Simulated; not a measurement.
**Mg_i (4-fold void) (+1) in a 72-atom cell of MgF2 (P4_2/mnm)**

Wanted: the geometry of Mg_i (4-fold void) at charge +1 in MgF2 (P4_2/mnm), and the states that it brings. We take a cell of 72 host atoms with 1 Mg put in.

Program: an electronic-structure code. Level of theory: plane-wave PAW DFT, PBEsol; relaxation and single points of a defect supercell at fixed charge in a uniform background. Results are calculated unless marked as measured.

### 1. The structure

The cell holds 73 atoms: 25 Mg and 48 F. Its edges and angles: a = 9.279 Å, b = 9.279 Å, c = 9.191 Å, α = 90.0°, β = 90.0°, γ = 90.0°. It derives from MgF2 (space group P4_2/mnm). Nearest the centre at fractional (0.000, 0.250, 0.250): Mg73 at 0.00 Å, F6 at 1.84 Å, F45 at 1.84 Å, F40 at 1.84 Å, F11 at 1.84 Å, Mg26 at 2.44 Å, Mg8 at 2.44 Å, Mg37 at 2.44 Å. The cell carries charge +1.

As a file:

```xyz
73
Lattice="9.2787 0.0000 0.0000 0.0000 9.2787 0.0000 0.0000 0.0000 9.1909" Properties=species:S:1:pos:R:3 pbc="T T T"
Mg    2.3197    2.3197    1.5318
Mg    0.0000    0.0000    0.0000
F     3.2315    3.2315    0.0000
F     3.7276    0.9118    1.5318
F     1.4079    1.4079    0.0000
F     0.9118    3.7276    1.5318
Mg    2.3197    2.3197    4.5955
Mg    0.0000    0.0000    3.0636
F     3.2315    3.2315    3.0636
F     3.7276    0.9118    4.5955
F     1.4079    1.4079    3.0636
F     0.9118    3.7276    4.5955
Mg    2.3197    2.3197    7.6591
Mg    0.0000    0.0000    6.1273
F     3.2315    3.2315    6.1273
F     3.7276    0.9118    7.6591
F     1.4079    1.4079    6.1273
F     0.9118    3.7276    7.6591
Mg    2.3197    6.9591    1.5318
Mg    0.0000    4.6394    0.0000
F     3.2315    7.8709    0.0000
F     3.7276    5.5512    1.5318
F     1.4079    6.0472    0.0000
F     0.9118    8.3669    1.5318
Mg    2.3197    6.9591    4.5955
Mg    0.0000    4.6394    3.0636
F     3.2315    7.8709    3.0636
F     3.7276    5.5512    4.5955
F     1.4079    6.0472    3.0636
F     0.9118    8.3669    4.5955
Mg    2.3197    6.9591    7.6591
Mg    0.0000    4.6394    6.1273
F     3.2315    7.8709    6.1273
F     3.7276    5.5512    7.6591
F     1.4079    6.0472    6.1273
F     0.9118    8.3669    7.6591
Mg    6.9591    2.3197    1.5318
Mg    4.6394    0.0000    0.0000
F     7.8709    3.2315    0.0000
F     8.3669    0.9118    1.5318
F     6.0472    1.4079    0.0000
F     5.5512    3.7276    1.5318
Mg    6.9591    2.3197    4.5955
Mg    4.6394    0.0000    3.0636
F     7.8709    3.2315    3.0636
F     8.3669    0.9118    4.5955
F     6.0472    1.4079    3.0636
F     5.5512    3.7276    4.5955
Mg    6.9591    2.3197    7.6591
Mg    4.6394    0.0000    6.1273
F     7.8709    3.2315    6.1273
F     8.3669    0.9118    7.6591
F     6.0472    1.4079    6.1273
F     5.5512    3.7276    7.6591
Mg    6.9591    6.9591    1.5318
Mg    4.6394    4.6394    0.0000
F     7.8709    7.8709    0.0000
F     8.3669    5.5512    1.5318
F     6.0472    6.0472    0.0000
F     5.5512    8.3669    1.5318
Mg    6.9591    6.9591    4.5955
Mg    4.6394    4.6394    3.0636
F     7.8709    7.8709    3.0636
F     8.3669    5.5512    4.5955
F     6.0472    6.0472    3.0636
F     5.5512    8.3669    4.5955
Mg    6.9591    6.9591    7.6591
Mg    4.6394    4.6394    6.1273
F     7.8709    7.8709    6.1273
F     8.3669    5.5512    7.6591
F     6.0472    6.0472    6.1273
F     5.5512    8.3669    7.6591
Mg    0.0000    2.3197    2.2977
```

The host's dielectric constants go in as inputs: (2.03, 2.03, 2.06) for the electrons alone, (5.73, 5.73, 4.84) with the ions, from a response run on this crystal (DFPT, PBEsol) at that run's own cell.

The cell's shortest repeat is 9.2 Å.

Spin is on, and the cell's moment is fixed at 1 μB.

### 2. Relaxing the atoms, PBEsol

Random displacements of about 0.05 Å break the site symmetry at the start, so that the relaxation can reach a distorted minimum if there is one. Forces are taken at one point at (¼, ¼, ¼). The cell holds 1 electron fewer than the neutral one, with a uniform background that keeps it neutral on the whole. The electron count is odd, so at least one spin is unpaired; this run locks the moment at 1 μB.

qp1_M1.relax/input.yaml

```yaml
crystal:
  lattice:
    - [4.63936861, 0.0, 0.0]
    - [0.0, 4.63936861, 0.0]
    - [0.0, 0.0, 3.06364118]
  atoms:
    - { symbol: Mg, position: [0.5, 0.5, 0.5] }
    - { symbol: Mg, position: [0.0, 0.0, 0.0] }
    - { symbol: F, position: [0.69653738, 0.69653738, 0.0] }
    - { symbol: F, position: [0.80346262, 0.19653738, 0.5] }
    - { symbol: F, position: [0.30346262, 0.30346262, 0.0] }
    - { symbol: F, position: [0.19653738, 0.80346262, 0.5] }
  supercell: [2, 2, 3]
  defects: [{ interstitial: { symbol: Mg, position: [0.0, 0.25, 0.25] } }]
total_charge: 1
basis:
  ecutwfc: 420
  xc_grid: 2
hamiltonian:
  xc: pbesol
  pseudopotentials: { kind: paw, paw: { folder: soft_1 }, xc_functional: pbe }
kpoints:
  mp_grid: { grid: [1, 1, 1], shift: [0.25, 0.25, 0.25] }
magnetization:
  spin_polarized: true
  initial_magnetization: 1
  spin_locking: { lock_magnetization: hard }
scf:
  occupations: { method: fixed }
  max_iter: 60
output:
  forces: true
  charged_corrections: { epsilon: [2.03, 2.03, 2.06], static_epsilon: [5.73, 5.73, 4.84] }
relax:
  f_tol: 0.02
  max_steps: 80
  random_displacement: { amplitude: 0.05, seed: 7789 }
checkpoint:
  write: "../qp1_M1.relax.run"
  compress: false
  write_wavefunctions: true
  write_every: 100000
```

Launch:

```bash
dft run input.yaml --threads 8 --pin off --max-ram 15073MiB --backend cpu --events-out ev --progress --plain --runs-dir out
```

Numbers of over 12 decimals in the logs are rounded to 6 here.

Output:

```text
[... repeated set-up lines and file paths are left out, and long positions are rounded to six places ...]
Engine: dft, aarch64-unknown-linux-gnu
Pseudopotentials: kind: paw
Pseudopotential: Mg, paw, valence charge 10, recommended cutoff 420 eV (normal), soft_1/Mg.paw
Pseudopotential: F, paw, valence charge 7, recommended cutoff 420 eV (normal), soft_1/F.paw
Functional definition: PBEsol
  exchange = pbesol_x
  correlation = pbesol_c
Crystal: 73 atoms, lattice volume = 791.292 Å³
Basis set: ecut = 420 eV, 15483 PW (Γ), exchange–correlation on 128×128×128 points (8 copies of the dense FFT grid, shifted against one another)
Bands: 366, of which v1, the nominal top of the filled ones, is band 293 counted from 1 (292 counted from 0)
Symmetry: 1 space group operations
k-points: 1
Non-local potential: Mg, projectors of the file, l = 0: 3, l = 1: 2, l = 2: 1
Non-local potential: F, projectors of the file, l = 0: 2, l = 1: 2, l = 2: 1
PAW form: soft (Blöchl's): semilocal exchange-correlation on the pseudo side does not see the compensation charge
PAW frozen core: Mg, regenerated for the run's functional, and the local potential with it (the file was generated under x = pbe(κ = 0.804, μ = 0.219515), c = pbe(β = 0.066725))
PAW frozen core: F, regenerated for the run's functional, and the local potential with it (the file was generated under x = pbe(κ = 0.804, μ = 0.219515), c = pbe(β = 0.066725))
PAW one-centre angular grid: Mg, 110 points (default); XC on 64 Gauss nodes
PAW one-centre angular grid: F, 110 points (default); XC on 64 Gauss nodes
Initial density: superposition of atomic densities (chi_scale 0.1, normalization cell, long waves kept (reshape's long-wave potential 0.66 eV rms))
Starting moments: Σ|m| = 1 μB on 73 of 73 sites
Initial wavefunctions: pseudopotential atomic-orbital guess
Functional: x = pbesol(κ = 0.804, μ = 0.123457), c = pbesol(β = 0.046)
SCF iter   1: F=—  HF=-86372.190657 eV  |F-HF|=—  |Δ(HF+E_count)|=         —  Δρ=6.13e-2 (↑5.98e-2 ↓6.13e-2)  dr2=8.24e1  dr2_m=1.01e-1  M=1.000 μB ∫|m|=1.030 μB  β_m=0.30  ethr=3.10e-3  ⟨swp⟩=5.0  Hψ=2560  notcnv=0  defer=140
preconditioner: auto → Resta (q_TF=auto, 2.594 Å⁻¹)  ε∞=3.1  [insulator: Δε(μ)=2.119 eV  Ē_g=17.868 eV  n_scr=250 (ndim 8)  ℏωp=25.6 eV  f_vac=0.004  ε∞_Penn≈3.1]
spin=Collinear: Resta preconditioning applied to the charge; magnetization (m = ρ↑ − ρ↓) channel mixes plain (no charge-response kernel on spin).
SCF iter   2: F=—  HF=-86353.149154 eV  |F-HF|=—  |Δ(HF+E_count)|=    1.90e1  Δρ=3.62e-2 (↑3.50e-2 ↓3.62e-2)  dr2=3.28e1  dr2_m=4.30e-2  M=1.000 μB ∫|m|=1.021 μB  β_m=0.50  ethr=3.10e-3  ⟨swp⟩=3.0  Hψ=1330  notcnv=0  defer=142
SCF iter   3: F=—  HF=-86343.831874 eV  |F-HF|=—  |Δ(HF+E_count)|=    9.32e0  Δρ=1.03e-2 (↑9.92e-3 ↓1.03e-2)  dr2=3.89e0  dr2_m=1.76e-3  M=1.000 μB ∫|m|=1.028 μB  β_m=0.62  ethr=3.10e-3  ⟨swp⟩=3.0  Hψ=1655  notcnv=0  defer=140
SCF iter   4: F=—  HF=-86342.930067 eV  |F-HF|=—  |Δ(HF+E_count)|=   9.02e-1  Δρ=2.55e-3 (↑2.47e-3 ↓2.55e-3)  dr2=2.12e-1  dr2_m=9.55e-4  M=1.000 μB ∫|m|=1.037 μB  β_m=0.72  ethr=6.65e-4  ⟨swp⟩=2.5  Hψ=1080  notcnv=0  defer=143
SCF iter   5: F=—  HF=-86342.927815 eV  |F-HF|=—  |Δ(HF+E_count)|=   2.25e-3  Δρ=8.19e-4 (↑8.19e-4 ↓8.14e-4)  dr2=1.62e-2  dr2_m=5.01e-5  M=1.000 μB ∫|m|=1.037 μB  β_m=0.84  ethr=3.62e-5  ⟨swp⟩=2.0  Hψ=1187  notcnv=0  defer=143
SCF iter   6: F=—  HF=-86342.938666 eV  |F-HF|=—  |Δ(HF+E_count)|=   1.09e-2  Δρ=6.31e-4 (↑6.29e-4 ↓6.31e-4)  dr2=6.98e-3  dr2_m=1.75e-6  M=1.000 μB ∫|m|=1.037 μB  β_m=0.73  ethr=2.78e-6  ⟨swp⟩=2.0  Hψ=1161  notcnv=0  defer=143
SCF iter   7: F=—  HF=-86342.940060 eV  |F-HF|=—  |Δ(HF+E_count)|=   1.39e-3  Δρ=9.32e-5 (↑9.32e-5 ↓8.93e-5)  dr2=1.94e-4  dr2_m=2.40e-6  M=1.000 μB ∫|m|=1.038 μB  β_m=0.81  ethr=1.19e-6  ⟨swp⟩=2.0  Hψ=1121  notcnv=0  defer=143
SCF iter   8: F=—  HF=-86342.940229 eV  |F-HF|=—  |Δ(HF+E_count)|=   1.69e-4  Δρ=3.49e-5 (↑3.48e-5 ↓3.49e-5)  dr2=2.79e-5  dr2_m=1.07e-7  M=1.000 μB ∫|m|=1.037 μB  β_m=0.81  ethr=3.32e-8  ⟨swp⟩=2.0  Hψ=1159  notcnv=0  defer=143
SCF iter   9: F=-86342.940261 eV  HF=-86342.940262 eV  |F-HF|=4.74e-7  |Δ(HF+E_count)|=   3.22e-5  Δρ=1.22e-5 (↑1.20e-5 ↓1.22e-5)  dr2=2.29e-6  dr2_m=1.87e-8  M=1.000 μB ∫|m|=1.037 μB  ethr=1.71e-9  ⟨swp⟩=3.5  Hψ=1911  notcnv=0
SCF 1 converged in 9 iterations: F = -86342.940261 eV  dr2 = 2.29e-6
  greatest PAW one-centre occupation: 1.000 electrons in one spin orbital (limit 2), on the Mg atom at site 72 (counted from 0), in its partial waves of l = 1
relax step   1: F+E_penalty+E_count = -86342.94026105 eV  Δ(F+E_penalty+E_count) = +0.000e0 eV  max|allowed force component| = 4.406e0 eV/Å  Δτ_max = 0.0000 Å  (9 SCF iters, dr2 threshold 1.00e-5 eV, accepted)
[... the SCF cycles and remarks between the steps are left out from here to the last step ...]
relax step   2: F+E_penalty+E_count = -86344.83026729 eV  Δ(F+E_penalty+E_count) = -1.890e0 eV  max|allowed force component| = 2.958e0 eV/Å  Δτ_max = 0.1018 Å  (6 SCF iters, dr2 threshold 1.00e-4 eV, accepted)
relax step   3: F+E_penalty+E_count = -86346.50579199 eV  Δ(F+E_penalty+E_count) = -1.676e0 eV  max|allowed force component| = 9.873e-1 eV/Å  Δτ_max = 0.2000 Å  (6 SCF iters, dr2 threshold 1.00e-4 eV, accepted)
relax step   4: F+E_penalty+E_count = -86346.82131065 eV  Δ(F+E_penalty+E_count) = -3.155e-1 eV  max|allowed force component| = 7.527e-1 eV/Å  Δτ_max = 0.2000 Å  (6 SCF iters, dr2 threshold 1.00e-4 eV, accepted)
relax step   5: F+E_penalty+E_count = -86347.01067059 eV  Δ(F+E_penalty+E_count) = -1.894e-1 eV  max|allowed force component| = 4.824e-1 eV/Å  Δτ_max = 0.2000 Å  (6 SCF iters, dr2 threshold 6.31e-5 eV, accepted)
relax step   6: F+E_penalty+E_count = -86347.08335813 eV  Δ(F+E_penalty+E_count) = -7.269e-2 eV  max|allowed force component| = 2.310e-2 eV/Å  Δτ_max = 0.1800 Å  (6 SCF iters, dr2 threshold 9.56e-5 eV, accepted)
relax step   7: F+E_penalty+E_count = -86347.08335863 eV  Δ(F+E_penalty+E_count) = -5.000e-7 eV  max|allowed force component| = 2.101e-2 eV/Å  Δτ_max = 0.0000 Å  (4 SCF iters, accepted)
SCF iter   1: F=—  HF=-86347.083893 eV  |F-HF|=—  |Δ(HF+E_count)|=         —  Δρ=7.92e-4 (↑7.68e-4 ↓7.92e-4)  dr2=8.25e-3  dr2_m=7.74e-6  M=1.000 μB ∫|m|=1.024 μB  β_m=0.30  ethr=2.15e-5  ⟨swp⟩=5.0  Hψ=1544  notcnv=0  defer=143
SCF iter   2: F=—  HF=-86347.083113 eV  |F-HF|=—  |Δ(HF+E_count)|=   7.80e-4  Δρ=5.67e-4 (↑5.48e-4 ↓5.67e-4)  dr2=4.31e-3  dr2_m=3.66e-6  M=1.000 μB ∫|m|=1.024 μB  β_m=0.65  ethr=1.41e-6  ⟨swp⟩=2.0  Hψ=788  notcnv=0  defer=143
SCF iter   3: F=—  HF=-86347.082385 eV  |F-HF|=—  |Δ(HF+E_count)|=   7.28e-4  Δρ=3.97e-5 (↑3.83e-5 ↓3.97e-5)  dr2=2.51e-5  dr2_m=5.44e-8  M=1.000 μB ∫|m|=1.024 μB  β_m=0.70  ethr=7.37e-7  ⟨swp⟩=2.0  Hψ=1184  notcnv=0  defer=143
SCF iter   4: F=—  HF=-86347.084238 eV  |F-HF|=—  |Δ(HF+E_count)|=   1.85e-3  Δρ=2.15e-5 (↑2.15e-5 ↓2.14e-5)  dr2=6.58e-6  dr2_m=8.10e-9  M=1.000 μB ∫|m|=1.024 μB  β_m=0.72  ethr=4.28e-9  ⟨swp⟩=2.0  Hψ=1155  notcnv=0  defer=137
SCF iter   5: F=—  HF=-86347.084239 eV  |F-HF|=—  |Δ(HF+E_count)|=   8.74e-7  Δρ=4.46e-6 (↑4.45e-6 ↓4.46e-6)  dr2=4.57e-7  dr2_m=3.17e-10  M=1.000 μB ∫|m|=1.024 μB  β_m=0.75  ethr=1.13e-9  ⟨swp⟩=2.0  Hψ=1126  notcnv=0  defer=137
SCF iter   6: F=-86347.084239 eV  HF=-86347.084239 eV  |F-HF|=1.87e-8  |Δ(HF+E_count)|=   9.91e-8  Δρ=1.12e-6 (↑1.07e-6 ↓1.12e-6)  dr2=3.52e-8  dr2_m=6.15e-11  M=1.000 μB ∫|m|=1.024 μB  ethr=1.71e-11  ⟨swp⟩=3.5  Hψ=1911  notcnv=0
SCF 8 converged in 6 iterations: F = -86347.084239 eV  dr2 = 3.52e-8
relax step   8: F+E_penalty+E_count = -86347.08423866 eV  Δ(F+E_penalty+E_count) = -8.800e-4 eV  max|allowed force component| = 5.837e-3 eV/Å  Δτ_max = 0.0207 Å  (6 SCF iters, accepted)
NSCF: frozen V_eff on 1 k-points
the band table was solved once a step of the walk had ended and its energy, with any forces and stress, was formed, with the checks that follow a solve (3035 applications of the Hamiltonian). They found nothing against the state; [...]
SCF converged after 6 iterations
Stability checked in part: among states of this total moment the steps that led to this state did not find it unstable. No probe was made; neither looks for a lower state of another moment (fixed_total_moment; see scf.lower_state_search)
Magnetization: 1.0000 μB (293.0000 up, 292.0000 down)
Absolute magnetization: 1.0256 μB (∫|ρ↑−ρ↓|, with the PAW one-centre terms)
Spin contamination: 0.0002 ħ² per cell (⟨S²⟩ above its minimum at these occupations)
Per-site moments (μB) at R_I (Å): [(0.00504644, 0.794882), (0.00416162, 0.819100), (0.00205163, 0.796775), [... 70 left out ...]
Free energy (F): -86347.084239 eV
Harris-Foulkes:  -86347.084239 eV  (|F-HF|=1.87e-8)
Internal energy: -86347.084239 eV  (E = F + TS)
E sigma→0 (E₀):  -86347.084239 eV
Fermi energy:    9.609205 (↑ 9.609205, ↓ 2.422840) eV
--- Per-component energies (eV) ---
  E_band       = -10116.605018
  E_kinetic    = 11322.736959
  E_local      = -67644.674249  (includes V_loc(G=0)·N_el)
  E_nonlocal   = 9081.036724
  E_hartree    = 23635.369425
  E_xc         = -4331.986962
  E_vxc        = -5595.893061  (∫ρ·V_xc dr)
  E_paw        = -16762.117743  (= ΣΔE_a)
  E_vpaw       = -4550.586756  (= ΣTr[D̂ρ^β])
  E_aug_tail   = 0.027834  (compensation charges beyond the density's cutoff)
  E_ewald      = -41650.985031
  E_core_change = 3.508806  (= ΣΔE_core)
  E_smearing   = -0.000000  (= −TS)
  E_closure    = 0.000000  (closes the sum)
  E_deformation_potential = 13.139090  (in the stress; not in F)
  Σ components = -86347.084239   (vs F -86347.084239, Δ=0.00e0)
--- Forces (eV/Å), atoms counted from 1 ---
  atom   1  Mg     0.00393200    -0.00053422    -0.00016321
  atom   2  Mg     0.00107317    -0.00034004     0.00047570
  [... 3 atoms left out ...]
  atom   6  F      0.00207431     0.00295853    -0.00434491
  [... 1 atom left out ...]
  atom   8  Mg    -0.00091009    -0.00188634     0.00494898
  [... 2 atoms left out ...]
  atom  11  F      0.00014584     0.00038079     0.00031494
  atom  12  F     -0.00117140    -0.00166982    -0.00575886
  [... 13 atoms left out ...]
  atom  26  Mg     0.00077396     0.00177221     0.00510380
  [... 10 atoms left out ...]
  atom  37  Mg    -0.00432956     0.00081883     0.00002950
  [... 2 atoms left out ...]
  atom  40  F     -0.00169335    -0.00266805    -0.00394905
  [... 4 atoms left out ...]
  atom  45  F     -0.00014844    -0.00019660    -0.00068837
  [... 27 atoms left out ...]
  atom  73  Mg    -0.00003896    -0.00091038     0.00582210
  max |Σ_I F_I| component: 1.14e-4 eV/Å
--- Charged-cell corrections in eV (Makov–Payne, q = +1.000 e, ε = [5.730, 5.730, 4.840]) ---
  F (periodic)     = -86347.084239  (uncorrected; the corrections below are reported, never added to it)
  E_corr1          = +0.406973  (monopole, q²α_M/2ε̄L, of the cell on which ε is isotropic)
  F Makov-Payne    = -86346.677266  (F + E_corr1; no measured alignment; for a localised charge, not one spread in a band: unchecked)
  no potential alignment in this run, which stands beside a crystal: run the host's input off dft write-host-input, and read the two finished runs by dft place-levels (neither reads a slab, a wire or a sheet, whose cell leaves a vacuum)
--- Band table (eV) ---
  k-point 0 ↑: bands = ["-68.7136", "-68.5358", "-68.5356", "-68.2116", [... 358 left out ...] "17.9699", "18.0104", "18.0469", "18.1183"]
  k-point 0 ↓: bands = ["-68.7037", "-68.5277", "-68.5276", "-68.2059", [... 358 left out ...] "18.0265", "18.0641", "18.1065", "18.1667"]
--- Relaxed structure (8 steps of the walk, 8 accepted, 0 SCFs on fresh bases) ---
  F+E_penalty+E_count = -86347.08423866 eV   max|allowed force component| = 5.837e-3 eV/Å
  atoms:
    - { symbol: Mg, position: [0.269710, 0.251505, 0.158516] }
    - { symbol: Mg, position: [0.002286, 0.003038, -0.004111] }
    [... 3 atoms left out ...]
    - { symbol: F, position: [0.084333, 0.387958, 0.185826] }
    [... 1 atom left out ...]
    - { symbol: Mg, position: [0.011881, -0.041105, 0.331475] }
    [... 2 atoms left out ...]
    - { symbol: F, position: [0.169218, 0.135724, 0.331687] }
    - { symbol: F, position: [0.084525, 0.388054, 0.477730] }
    [... 13 atoms left out ...]
    - { symbol: Mg, position: [-0.011498, 0.541678, 0.331375] }
    [... 10 atoms left out ...]
    - { symbol: Mg, position: [0.730660, 0.249089, 0.158548] }
    [... 2 atoms left out ...]
    - { symbol: F, position: [0.916035, 0.112608, 0.185857] }
    [... 4 atoms left out ...]
    - { symbol: F, position: [0.831150, 0.364838, 0.331701] }
    [... 27 atoms left out ...]
    - { symbol: Mg, position: [0.000188, 0.250290, 0.331854] }
```

Run time: 1.8 min. Hardware: 8 threads of Arm Neoverse V1, shared host; peak memory 3.3 GiB.

Relaxation path:

```csv
step,energy less that of the first step (eV),largest force component (eV/Å)
1,0.0000,4.4062
2,-1.8900,2.9583
3,-3.5655,0.9873
4,-3.8811,0.7527
5,-4.0704,0.4824
6,-4.1431,0.0231
7,-4.1431,0.0210
8,-4.1440,0.0058
```

The atoms that moved most (Å, from the sites as typed, ahead of the random displacement, the mean shift of all atoms taken out):

```csv
atom,dx,dy,dz,length
Mg73,0.000,0.000,0.758,0.758
Mg26,-0.108,0.384,-0.012,0.399
Mg8,0.108,-0.384,-0.011,0.399
F12,-0.129,-0.130,-0.199,0.270
F46,0.129,0.129,-0.199,0.270
F40,0.131,0.130,0.182,0.259
F6,-0.131,-0.130,0.182,0.259
F45,-0.161,0.151,-0.009,0.221
```

The largest force component ends at 0.0058 eV/Å, within the tolerance of 0.02 eV/Å. The energy fell by 4.14 eV, counted from the randomly displaced start.

Neighbours of Mg73 at the end:

```csv
atom,distance (Å)
F45,1.895
F11,1.895
F40,2.011
F6,2.011
F12,2.011
F46,2.011
Mg26,2.706
Mg8,2.706
```

(Part 1 of 2 ends here.)

[Logs are printed without paths, hosts, clocks, repeated set-up lines and the standing remarks that a program may print on its own settings, such as how far it seeks lower states.]

[Hosts, paths, dates, database ids (printed as entryN), source tags and the programs' standing remarks are cut or masked in the printed files.]

[A defect's name tells the site on which it was built; relaxed atoms can leave that site.]

[For some hosts the program warned that the k-mesh of the response run may be too coarse for force constants and the static dielectric constant; such warnings are not shown here.]
